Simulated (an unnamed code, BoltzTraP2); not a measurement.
# Strain and the band edges of HfO2

Wanted: volume and shear deformation potentials of HfO2, with elastic constants from the same runs.

Main program and level: unnamed code; DFT PBEsol, scalar-relativistic, plane waves, PAW.

This is a report of a sequence of runs, with most program output left out.

**1. The starting structure**

Symmetry: P2_1/c, No. 14, monoclinic system. The conventional cell has a = 5.118 Å, b = 5.186 Å, c = 5.284 Å, α = 90.00°, β = 99.35°, γ = 90.00°. Hf has 7 O at 2.03 to 2.25 Å nearest. O has 4 Hf at 2.14 to 2.25 Å nearest. Nearest to O lie 3 Hf at 2.03 to 2.12 Å. Farther neighbours and most contacts between anions are not listed.

Structure file:

```cif
data_structure
_symmetry_space_group_name_H-M 'P2_1/c'
_symmetry_Int_Tables_number 14
_cell_length_a 5.1180
_cell_length_b 5.1857
_cell_length_c 5.2841
_cell_angle_alpha 90.000
_cell_angle_beta 99.352
_cell_angle_gamma 90.000
_cell_volume 138.38
loop_
_atom_site_label
_atom_site_type_symbol
_atom_site_symmetry_multiplicity
_atom_site_Wyckoff_symbol
_atom_site_fract_x
_atom_site_fract_y
_atom_site_fract_z
_atom_site_occupancy
Hf1 Hf 4 e 0.27550 0.03970 0.20800 1
O1 O 4 e 0.44870 0.75810 0.48010 1
O2 O 4 e 0.07420 0.33160 0.34670 1
```

**2. The cell as tabulated**

The cell keeps its given size, so that the results do not carry the functional's error in volume. The ions relax in it.

File input.yaml:

```yaml
crystal:
  lattice:
    - [5.118, 0.0, 0.0]
    - [0.0, 5.1857, 0.0]
    - [-0.858663, 0.0, 5.213867]
  atoms:
    - { symbol: Hf, position: [0.2755, 0.0397, 0.208] }
    - { symbol: Hf, position: [0.7245, 0.5397, 0.292] }
    - { symbol: Hf, position: [0.7245, 0.9603, 0.792] }
    - { symbol: Hf, position: [0.2755, 0.4603, 0.708] }
    - { symbol: O, position: [0.4487, 0.7581, 0.4801] }
    - { symbol: O, position: [0.5513, 0.2581, 0.0199] }
    - { symbol: O, position: [0.5513, 0.2419, 0.5199] }
    - { symbol: O, position: [0.4487, 0.7419, 0.9801] }
    - { symbol: O, position: [0.0742, 0.3316, 0.3467] }
    - { symbol: O, position: [0.9258, 0.8316, 0.1533] }
    - { symbol: O, position: [0.9258, 0.6684, 0.6533] }
    - { symbol: O, position: [0.0742, 0.1684, 0.8467] }
kpoints:
  mp_grid: { grid: [6, 6, 6] }
hamiltonian:
  xc: pbesol
scf:
  occupations: { method: gaussian, width: 0.02 }
output:
  forces: true
  stress: true
  eigenvalues: true
  populations: true
  write_density: true
  write_potential: true
  elf: true
  volumetric_format: npy
relax:
  adjacent_minimum: "off"
  f_tol: 0.001
  max_steps: 60
```

Launch:

```bash
$ dft run input.yaml --threads 4 --pin off --max-ram 16384MiB --backend cpu --events-out ev --progress --plain --runs-dir out
```

It took 2.1 min on 4 threads of Arm Neoverse V2, shared host; peak memory 1.1 GiB.

Step by step:

```csv
step,energy less that of the first step (eV),largest force component (eV/Å)
1,0.0000,0.3921
2,-0.0123,0.2249
3,-0.0267,0.0625
4,-0.0279,0.0293
5,-0.0285,0.0022
6,-0.0285,0.0003
```

Forces are held to the 4 operations that the run works with; a distortion that breaks them can't arise in this run.

The atoms that moved most (Å):

```csv
atom,dx,dy,dz,length
O12,-0.019,-0.015,-0.015,0.029
O11,0.019,-0.015,0.015,0.029
O9,-0.019,0.015,-0.015,0.029
O10,0.019,0.015,0.015,0.029
Hf4,0.005,-0.016,0.002,0.017
Hf2,-0.005,0.016,-0.002,0.017
Hf3,-0.005,-0.016,-0.002,0.017
Hf1,0.005,0.016,0.002,0.017
```

Numbers from this step:

| Item | Value |
| --- | --- |
| free energy | -66901.1426 eV |
| pressure | -1.927 GPa |
| energy per atom | -5575.0952 eV |
| volume per atom | 11.53 Å³/atom |
| VBM k | 0, 0, 0 |
| CBM k | -0.5, 0, 0 |
| gap on the ground-state mesh | 3.976 eV |
| direct gap on the ground-state mesh | 4.071 eV |

The relaxation ends 2.4 meV an atom lower, with a largest force component of 3.2e-4 eV/Å.

**3. Effective masses**

Central differences along 13 directions give the curvature at each extremum. Two step lengths are used, which the caption names.

File input.yaml:

```yaml
crystal:
  lattice:
    - [5.118, 0.0, 0.0]
    - [0.0, 5.1857, 0.0]
    - [-0.858663, 0.0, 5.213867]
  atoms:
    - { symbol: Hf, position: [0.2765306997, 0.0427986098, 0.2083128589] }
    - { symbol: Hf, position: [0.7234693003, 0.5427986098, 0.2916871411] }
    - { symbol: Hf, position: [0.7234693003, 0.9572013902, 0.7916871411] }
    - { symbol: Hf, position: [0.2765306997, 0.4572013902, 0.7083128589] }
    - { symbol: O, position: [0.4484881682, 0.7579465589, 0.4789457083] }
    - { symbol: O, position: [0.5515118318, 0.2579465589, 0.0210542917] }
    - { symbol: O, position: [0.5515118318, 0.2420534411, 0.5210542917] }
    - { symbol: O, position: [0.4484881682, 0.7420534411, 0.9789457083] }
    - { symbol: O, position: [0.0700213177, 0.3345281569, 0.3437405254] }
    - { symbol: O, position: [0.9299786823, 0.8345281569, 0.1562594746] }
    - { symbol: O, position: [0.9299786823, 0.6654718431, 0.6562594746] }
    - { symbol: O, position: [0.0700213177, 0.1654718431, 0.8437405254] }
kpoints:
  mp_grid: { grid: [6, 6, 6] }
hamiltonian:
  xc: pbesol
scf:
  occupations: { method: gaussian, width: 0.01 }
  n_extra_bands: 18
output:
  eigenvalues: true
  eigenstates:
    kpoints:
      - [-0.5, 0.0, 0.0]
      - [-0.49348356, 0.0, -0.001093284]
      - [-0.5, 0.006602638, 0.0]
      - [-0.5, 0.0, 0.006638502]
      - [-0.495392181, 0.00466877, -0.000773068]
      - [-0.495392181, -0.00466877, -0.000773068]
      - [-0.495392181, 0.0, 0.003921061]
      - [-0.495392181, 0.0, -0.005467198]
      [... 151 more points cut here ...]
checkpoint:
  read: start.run
  write: ck
  compress: false
  write_wavefunctions: false
  write_every: 100000
```

Elapsed: 41 s, on 4 threads; peak memory 1.2 GiB; 2.7 min of CPU time.

This step gave:

- gap: 3.976 eV
- least direct gap at the extrema: 4.071 eV

Principal masses from central differences at 0.008 and 0.03 1/Å; none where several bands meet, where no mass tensor could be fitted or where the gap at the point is too small for a parabola. Band extrema:

```csv
band,point,k1,k2,k3,valleys in the zone,degeneracy,E - E_VBM (eV),direct gap there (eV),m1 (m_e),m2 (m_e),m3 (m_e),DOS mass of one valley (m_e),conductivity mass (m_e),non-parabolicity (1/eV)
conduction,Y,-0.5,0,0,1,1,3.976,4.071,0.974,1.02,3.75,1.55,1.32,-
conduction,Γ,0,0,0,1,1,4.428,4.428,0.601,0.913,2.72,1.14,0.959,-
valence,Γ,0,0,0,1,1,0,4.428,1.87,2.07,6.93,3,2.58,-
```

The refined gap is 3.976 eV, within a few meV of the value on the ground-state mesh. Spin–orbit coupling is left out, and with these heavy atoms it can move the edges and change the masses.

**4. Strained cell: uniform, +0.5 %**

Uniform scaling of the cell gives the volume potentials and the stiffness against it.

The cell differs from the one that the last finished run ended in (a 5.118 → 5.144 Å, b 5.186 → 5.212 Å, c 5.284 → 5.311 Å).

File input.yaml:

```yaml
crystal:
  lattice:
    - [5.14359, 0.0, 0.0]
    - [0.0, 5.2116285, 0.0]
    - [-0.862956315, 0.0, 5.239936335]
  atoms:
    - { symbol: Hf, position: [0.2765306997, 0.0427986098, 0.2083128589] }
    - { symbol: Hf, position: [0.7234693003, 0.5427986098, 0.2916871411] }
    - { symbol: Hf, position: [0.7234693003, 0.9572013902, 0.7916871411] }
    - { symbol: Hf, position: [0.2765306997, 0.4572013902, 0.7083128589] }
    - { symbol: O, position: [0.4484881682, 0.7579465589, 0.4789457083] }
    - { symbol: O, position: [0.5515118318, 0.2579465589, 0.0210542917] }
    - { symbol: O, position: [0.5515118318, 0.2420534411, 0.5210542917] }
    - { symbol: O, position: [0.4484881682, 0.7420534411, 0.9789457083] }
    - { symbol: O, position: [0.0700213177, 0.3345281569, 0.3437405254] }
    - { symbol: O, position: [0.9299786823, 0.8345281569, 0.1562594746] }
    - { symbol: O, position: [0.9299786823, 0.6654718431, 0.6562594746] }
    - { symbol: O, position: [0.0700213177, 0.1654718431, 0.8437405254] }
kpoints:
  mp_grid: { grid: [4, 4, 4] }
hamiltonian:
  xc: pbesol
scf:
  occupations: { method: gaussian, width: 0.01 }
  n_extra_bands: 11
output:
  forces: true
  stress: true
  eigenvalues: true
  eigenstates: { kpoints: [[0.5, 0.0, 0.0], [0.0, 0.0, 0.0], [0.0, 0.0, 0.0]] }
  write_potential: true
  volumetric_format: npy
relax:
  adjacent_minimum: "off"
  f_tol: 0.002
  max_steps: 30
```

Elapsed: 42 s, on 4 threads; peak memory 0.73 GiB; 2.7 min of CPU time.

Relaxation path:

```csv
step,energy less that of the first step (eV),largest force component (eV/Å)
1,0.0000,0.0816
2,-0.0014,0.0401
3,-0.0022,0.0280
4,-0.0033,0.0099
5,-0.0034,0.0012
6,-0.0034,0.0012
```

Forces are held to the 4 operations that the run works with; a distortion that breaks them can't arise in this run.

The atoms that moved most (Å):

```csv
atom,dx,dy,dz,length
O11,0.012,0.018,-0.018,0.028
O10,0.012,-0.018,-0.018,0.028
O9,-0.012,-0.018,0.018,0.028
O12,-0.012,0.018,0.018,0.028
O6,-0.010,-0.001,0.009,0.014
O7,-0.010,0.001,0.009,0.014
O5,0.010,-0.001,-0.009,0.014
O8,0.010,0.001,-0.009,0.014
```

The relaxed structure:

```cif
data_structure
_symmetry_space_group_name_H-M 'P 1'
_symmetry_Int_Tables_number 1
_cell_length_a 5.1436
_cell_length_b 5.2116
_cell_length_c 5.3105
_cell_angle_alpha 90.000
_cell_angle_beta 99.352
_cell_angle_gamma 90.000
_cell_volume 140.46
loop_
_atom_site_label
_atom_site_type_symbol
_atom_site_fract_x
_atom_site_fract_y
_atom_site_fract_z
_atom_site_occupancy
Hf1 Hf 0.27591 0.04335 0.20849 1
Hf2 Hf 0.72409 0.54335 0.29151 1
Hf3 Hf 0.72409 0.95665 0.79151 1
Hf4 Hf 0.27591 0.45665 0.70849 1
O5 O 0.45017 0.75769 0.47723 1
O6 O 0.54983 0.25769 0.02277 1
O7 O 0.54983 0.24231 0.52277 1
O8 O 0.45017 0.74231 0.97723 1
O9 O 0.06817 0.33105 0.34713 1
O10 O 0.93183 0.83105 0.15287 1
O11 O 0.93183 0.66895 0.65287 1
O12 O 0.06817 0.16895 0.84713 1
```

A gap read on the k-mesh alone can miss the band edges.

From the run's Fermi level; bands 1 to 76 are filled. Levels at the listed points:

```csv
k1,k2,k3,band 74 (eV),band 75 (eV),band 76 (eV),band 77 (eV),band 78 (eV),band 79 (eV)
0.5,0,0,-2.549,-2.454,-2.08,1.988,2.993,3.078
0,0,0,-2.496,-2.193,-1.988,2.437,2.951,3.091
0,0,0,-2.496,-2.193,-1.988,2.437,2.951,3.091
```

The pressure is -4.92 GPa.

**5. Strained cell: uniform, -0.5 %**

The opposite sign, so that central differences cancel the even orders.

The cell differs from the one that the last finished run ended in (a 5.144 → 5.092 Å, b 5.212 → 5.160 Å, c 5.311 → 5.258 Å).

Edit input.yaml of step 4 so:

```diff
@@ -2,5 +2,5 @@
   lattice:
-    - [5.14359, 0.0, 0.0]
-    - [0.0, 5.2116285, 0.0]
-    - [-0.862956315, 0.0, 5.239936335]
+    - [5.09241, 0.0, 0.0]
+    - [0.0, 5.1597715, 0.0]
+    - [-0.854369685, 0.0, 5.187797665]
   atoms:
```

The job ended after 44 s (4 threads; peak memory 0.73 GiB; 2.9 min of CPU time).

The steps of the relaxation:

```csv
step,energy less that of the first step (eV),largest force component (eV/Å)
1,0.0000,0.0854
2,-0.0016,0.0368
3,-0.0024,0.0261
4,-0.0038,0.0112
5,-0.0039,0.0026
6,-0.0039,0.0003
```

The run keeps the 4 symmetry operations that it works with, so distortions that break them were not tested.

The atoms that moved most (Å):

```csv
atom,dx,dy,dz,length
O12,0.016,-0.024,-0.022,0.036
O9,0.016,0.024,-0.022,0.036
O11,-0.016,-0.024,0.022,0.036
O10,-0.016,0.024,0.022,0.036
O8,-0.010,-0.002,0.008,0.013
O5,-0.010,0.002,0.008,0.013
O7,0.010,-0.002,-0.008,0.013
O6,0.010,0.002,-0.008,0.013
```

Final coordinates:

```xyz
12
Lattice="5.0924 0.0000 0.0000 0.0000 5.1598 0.0000 -0.8544 0.0000 5.1878" Properties=species:S:1:pos:R:3 pbc="T T T"
Hf    1.2334    0.2188    1.0800
Hf    3.4319    2.7986    1.5139
Hf    3.0047    4.9410    4.1078
Hf    0.8062    2.3611    3.6739
O     1.8650    3.9130    2.4929
O     2.8002    1.3331    0.1010
O     2.3731    1.2468    2.6949
O     1.4378    3.8267    5.0868
O     0.0789    1.7502    1.7612
O     4.5863    4.3301    0.8327
O     4.1591    3.4096    3.4266
O    -0.3483    0.8297    4.3551
```

From the run's Fermi level; bands 1 to 76 are filled. Levels at the listed points:

```csv
k1,k2,k3,band 74 (eV),band 75 (eV),band 76 (eV),band 77 (eV),band 78 (eV),band 79 (eV)
0.5,0,0,-2.617,-2.4,-2.09,1.994,3.108,3.248
0,0,0,-2.457,-2.191,-1.994,2.443,3.119,3.21
0,0,0,-2.457,-2.191,-1.994,2.443,3.119,3.21
```

The pressure is 1.18 GPa.

From the first step to the last the energy fell by 0.004 eV, and the largest move was 0.036 Å (O12 and 3 other atoms alike).

**6. Strained cell: along x, +0.5 %**

A stretch along x gives the potentials and stresses for that axis.

The cell differs from the one that the last finished run ended in (a 5.092 → 5.144 Å, b 5.160 → 5.186 Å, c 5.258 → 5.285 Å).

Edit input.yaml of step 5 so:

```diff
@@ -2,5 +2,5 @@
   lattice:
-    - [5.09241, 0.0, 0.0]
-    - [0.0, 5.1597715, 0.0]
-    - [-0.854369685, 0.0, 5.187797665]
+    - [5.14359, 0.0, 0.0]
+    - [0.0, 5.1857, 0.0]
+    - [-0.862956315, 0.0, 5.213867]
   atoms:
```

Wall time 45 s (4 threads); peak memory 0.72 GiB.

The steps of the relaxation:

```csv
step,energy less that of the first step (eV),largest force component (eV/Å)
1,0.0000,0.0653
2,-0.0005,0.0421
3,-0.0008,0.0119
4,-0.0009,0.0111
5,-0.0010,0.0023
6,-0.0010,0.0004
```

Forces are held to the 4 operations that the run works with; a distortion that breaks them can't arise in this run.

The atoms that moved most (Å):

```csv
atom,dx,dy,dz,length
O11,0.005,0.008,-0.006,0.011
O10,0.005,-0.008,-0.006,0.011
O12,-0.005,0.008,0.006,0.011
O9,-0.005,-0.008,0.006,0.011
O6,-0.006,-0.002,0.002,0.006
O7,-0.006,0.002,0.002,0.006
O5,0.006,-0.002,-0.002,0.006
O8,0.006,0.002,-0.002,0.006
```

The relaxed structure:

```xyz
12
Lattice="5.1436 0.0000 0.0000 0.0000 5.1857 0.0000 -0.8630 0.0000 5.2139" Properties=species:S:1:pos:R:3 pbc="T T T"
Hf    1.2405    0.2216    1.0853
Hf    3.4716    2.8144    1.5217
Hf    3.0402    4.9641    4.1286
Hf    0.8090    2.3713    3.6922
O     1.8993    3.9287    2.4954
O     2.8128    1.3359    0.1116
O     2.3813    1.2570    2.7185
O     1.4679    3.8498    5.1023
O     0.0581    1.7271    1.7982
O     4.6540    4.3199    0.8088
O     4.2225    3.4586    3.4157
O    -0.3734    0.8658    4.4051
```

From the run's Fermi level; bands 1 to 76 are filled. Levels at the listed points:

```csv
k1,k2,k3,band 74 (eV),band 75 (eV),band 76 (eV),band 77 (eV),band 78 (eV),band 79 (eV)
0.5,0,0,-2.566,-2.444,-2.076,1.986,3.029,3.113
0,0,0,-2.519,-2.221,-1.986,2.439,2.969,3.094
0,0,0,-2.519,-2.221,-1.986,2.439,2.969,3.094
```

**7. Strained cell: along x, -0.5 %**

The same strain reversed: the difference of the two runs gives the linear term.

The cell differs from the one that the last finished run ended in (a 5.144 → 5.092 Å; other edges change by under 0.2 %).

Edit input.yaml of step 6 so:

```diff
@@ -2,5 +2,5 @@
   lattice:
-    - [5.14359, 0.0, 0.0]
+    - [5.09241, 0.0, 0.0]
     - [0.0, 5.1857, 0.0]
-    - [-0.862956315, 0.0, 5.213867]
+    - [-0.854369685, 0.0, 5.213867]
   atoms:
```

It took 38 s on 4 threads; peak memory 0.73 GiB.

The steps of the relaxation:

```csv
step,energy less that of the first step (eV),largest force component (eV/Å)
1,0.0000,0.0680
2,-0.0005,0.0431
3,-0.0008,0.0128
4,-0.0010,0.0123
5,-0.0011,0.0013
```

Forces are held to the 4 operations that the run works with; a distortion that breaks them can't arise in this run.

The atoms that moved most (Å):

```csv
atom,dx,dy,dz,length
O9,0.006,0.009,-0.007,0.013
O12,0.006,-0.009,-0.007,0.013
O11,-0.006,-0.009,0.007,0.013
O10,-0.006,0.009,0.007,0.013
O8,-0.006,-0.002,0.002,0.007
O5,-0.006,0.002,0.002,0.007
O7,0.006,-0.002,-0.002,0.007
O6,0.006,0.002,-0.002,0.007
```

Final coordinates:

```cif
data_structure
_symmetry_space_group_name_H-M 'P 1'
_symmetry_Int_Tables_number 1
_cell_length_a 5.0924
_cell_length_b 5.1857
_cell_length_c 5.2834
_cell_angle_alpha 90.000
_cell_angle_beta 99.306
_cell_angle_gamma 90.000
_cell_volume 137.69
loop_
_atom_site_label
_atom_site_type_symbol
_atom_site_fract_x
_atom_site_fract_y
_atom_site_fract_z
_atom_site_occupancy
Hf1 Hf 0.27698 0.04289 0.20845 1
Hf2 Hf 0.72302 0.54289 0.29155 1
Hf3 Hf 0.72302 0.95711 0.79155 1
Hf4 Hf 0.27698 0.45711 0.70845 1
O5 O 0.44737 0.75830 0.47930 1
O6 O 0.55263 0.25830 0.02070 1
O7 O 0.55263 0.24170 0.52070 1
O8 O 0.44737 0.74170 0.97930 1
O9 O 0.07102 0.33620 0.34247 1
O10 O 0.92898 0.83620 0.15753 1
O11 O 0.92898 0.66380 0.65753 1
O12 O 0.07102 0.16380 0.84247 1
```

From the run's Fermi level; bands 1 to 76 are filled. Levels at the listed points:

```csv
k1,k2,k3,band 74 (eV),band 75 (eV),band 76 (eV),band 77 (eV),band 78 (eV),band 79 (eV)
0.5,0,0,-2.589,-2.414,-2.09,1.99,3.064,3.201
0,0,0,-2.491,-2.164,-1.99,2.44,3.094,3.199
0,0,0,-2.491,-2.164,-1.99,2.44,3.094,3.199
```

**8. Strained cell: along y, +0.5 %**

A stretch along y gives the potentials and stresses for that axis.

The cell differs from the one that the last finished run ended in (a 5.092 → 5.118 Å, b 5.186 → 5.212 Å).

Edit input.yaml of step 7 so:

```diff
@@ -2,5 +2,5 @@
   lattice:
-    - [5.09241, 0.0, 0.0]
-    - [0.0, 5.1857, 0.0]
-    - [-0.854369685, 0.0, 5.213867]
+    - [5.118, 0.0, 0.0]
+    - [0.0, 5.2116285, 0.0]
+    - [-0.858663, 0.0, 5.213867]
   atoms:
```

Elapsed: 32 s, on 4 threads; peak memory 0.73 GiB; 2.1 min of CPU time.

From the run's Fermi level; bands 1 to 76 are filled. Levels at the listed points:

```csv
k1,k2,k3,band 74 (eV),band 75 (eV),band 76 (eV),band 77 (eV),band 78 (eV),band 79 (eV)
0.5,0,0,-2.566,-2.43,-2.086,1.986,3.028,3.162
0,0,0,-2.522,-2.173,-1.986,2.422,3.02,3.151
0,0,0,-2.522,-2.173,-1.986,2.422,3.02,3.151
```

**9. Strained cell: along y, -0.5 %**

The cell differs from the one that the last finished run ended in (b 5.212 → 5.160 Å).

Edit input.yaml of step 8 so:

```diff
@@ -3,3 +3,3 @@
     - [5.118, 0.0, 0.0]
-    - [0.0, 5.2116285, 0.0]
+    - [0.0, 5.1597715, 0.0]
     - [-0.858663, 0.0, 5.213867]
```

Elapsed: 28 s, on 4 threads; peak memory 0.73 GiB.

From the run's Fermi level; bands 1 to 76 are filled. Levels at the listed points:

```csv
k1,k2,k3,band 74 (eV),band 75 (eV),band 76 (eV),band 77 (eV),band 78 (eV),band 79 (eV)
0.5,0,0,-2.588,-2.429,-2.079,1.99,3.063,3.15
0,0,0,-2.494,-2.214,-1.99,2.459,3.038,3.139
0,0,0,-2.494,-2.214,-1.99,2.459,3.038,3.139
```

[end of part 1 of 2]

[Launcher and loader lines and one remark on files are left out of these logs.]

[Logs are printed without paths, hosts, clocks, repeated set-up lines and the standing remarks that a program may print on its own settings, such as how far it seeks lower states.]

[Hosts, paths, dates, database ids (printed as entryN), source tags and the programs' standing remarks are cut or masked in the printed files.]
